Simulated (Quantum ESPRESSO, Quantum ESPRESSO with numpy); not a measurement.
## CuCl: hole mobility, acoustic against temperature, fitted and tested on a withheld row

System: CuCl, 1 Cu and 1 Cl in the cell, space group F-43m. Cell as run: a = 3.678, b = 3.678, c = 3.678 Å, angles 60.0, 60.0, 60.0°, 2 atoms. From the study “CuCl: polar coupling, polarons and model mobilities”.

Method: DFT LDA, scalar-relativistic, plane waves, GBRV ultrasoft pseudopotentials (Quantum ESPRESSO 7.5). Settings shared by all rows: cutoff 45 Ry, fixed occupations. The relaxation-time mobilities include in-scattering, computed again from the inputs after a first pass without it. The continuum model cannot tell whether a carrier traps itself on a few atoms, as holes do in many halides and oxides. Two models stand side by side: the polaron model dresses the carrier and counts polar modes alone, while the relaxation-time model keeps the bare mass and adds acoustic and impurity scattering, so their mobilities need not agree. Hellwarth's formula also reads low where kT is well under the phonon energy, by about 3kT/2ħω. These are closed-form models on parabolic, isotropic bands, good for trends.

Models at n = N_ionised = 1e16 cm^-3; no intervalley or optical deformation scattering.

Computed values, one withheld:

| temperature (K) | hole mobility, acoustic (cm²/Vs) |
| --- | --- |
| 100 | 546.0 |
| 150 | 297.0 |
| 200 | ? |
| 300 | 105.0 |
| 400 | 68.3 |
| 500 | 48.8 |
| 700 | 29.5 |

Choose a law, fit it, and give the withheld hole mobility, acoustic (temperature = 200 K).

**Law.** Phonon-limited mobilities often follow a power of the temperature over a limited range, a straight line of ln μ against ln T. Only rows from 200 K up are used. In symbols, ln μ = c0 + c1 ln T, with hole mobility, acoustic in cm²/Vs.

**Fit.** Least squares on 4 rows: the means are 6.11525 for ln T and 4.0375 for ln μ; the sums about the means are Sxx = 0.384441 and Sxy = -0.576262. So c1 = Sxy/Sxx = -1.499 and c0 = 4.0375 − c1 × 6.11525 = 13.204.

| temperature (K) | ln T | ln μ | computed | fit | computed − fit |
| --- | --- | --- | --- | --- | --- |
| 300 | 5.7038 | 4.6540 | 105.0 | 105.00 | 0.00 |
| 400 | 5.9915 | 4.2239 | 68.3 | 68.22 | 0.08 |
| 500 | 6.2146 | 3.8877 | 48.8 | 48.83 | -0.03 |
| 700 | 6.5511 | 3.3844 | 29.5 | 29.49 | 0.01 |

The exponent is c1 = -1.5, so μ goes as T^-1.5 over this range. This recovers the T^(−3/2) law that the deformation-potential formula has built in.

**Prediction.** At temperature = 200 K, ln T = 5.2983, the fit gives ln μ = 5.2618, so the law predicts 192.84 cm²/Vs. The computed value is 193.0 cm²/Vs, 0.16 above the prediction (0.1 % of it). The row lies beyond the fitted rows, so this is an extrapolation.

Wall times in the study that this comes from, which may hold more runs than are used here (LDA, CuCl, 2 atoms, cutoff 45 Ry), on shared hosts:

| program | run | k-mesh | dense mesh | hardware | runs | wall time |
| --- | --- | --- | --- | --- | --- | --- |
| Quantum ESPRESSO's pw.x | SCF | 6×6×6 | – | 4 MPI ranks of Arm Neoverse V2 | 3 | 3.5 to 5.1 s each |
| Quantum ESPRESSO's pw.x | cell relaxation | 12×12×12 | – | 4 MPI ranks of Arm Neoverse V2 | 1 | 3.7 min |
| Quantum ESPRESSO's pw.x | SCF | 12×12×12 | – | 4 MPI ranks of Arm Neoverse V2 | 1 | 25 s |
| Quantum ESPRESSO's pw.x | states at fixed density | 22×22×22 | 22×22×22 | 4 MPI ranks of Arm Neoverse V2 | 1 | 73 s |
| Quantum ESPRESSO's pw.x | bands at fixed density | – | – | 4 MPI ranks of Arm Neoverse V2 | 8 | 1.1 to 8.2 s each |
| Quantum ESPRESSO's pw.x | relaxation of atoms | 6×6×6 | – | 4 MPI ranks of Arm Neoverse V2 | 4 | 16 to 53 s each |
| Quantum ESPRESSO's ph.x | phonons by linear response | 12×12×12 | – | 4 MPI ranks of Arm Neoverse V2 | 1 | 8.6 min |
| Quantum ESPRESSO's dynmat.x | zone-centre modes, IR and Raman | 12×12×12 | – | 1 thread of Arm Neoverse V2 | 2 | 0.44 s each |

Each time is that of one step. Some steps read the files of earlier runs, which need not all be listed here.

[Hosts, paths, dates, database ids (printed as entryN), source tags and the programs' standing remarks are cut or masked in the printed files.]
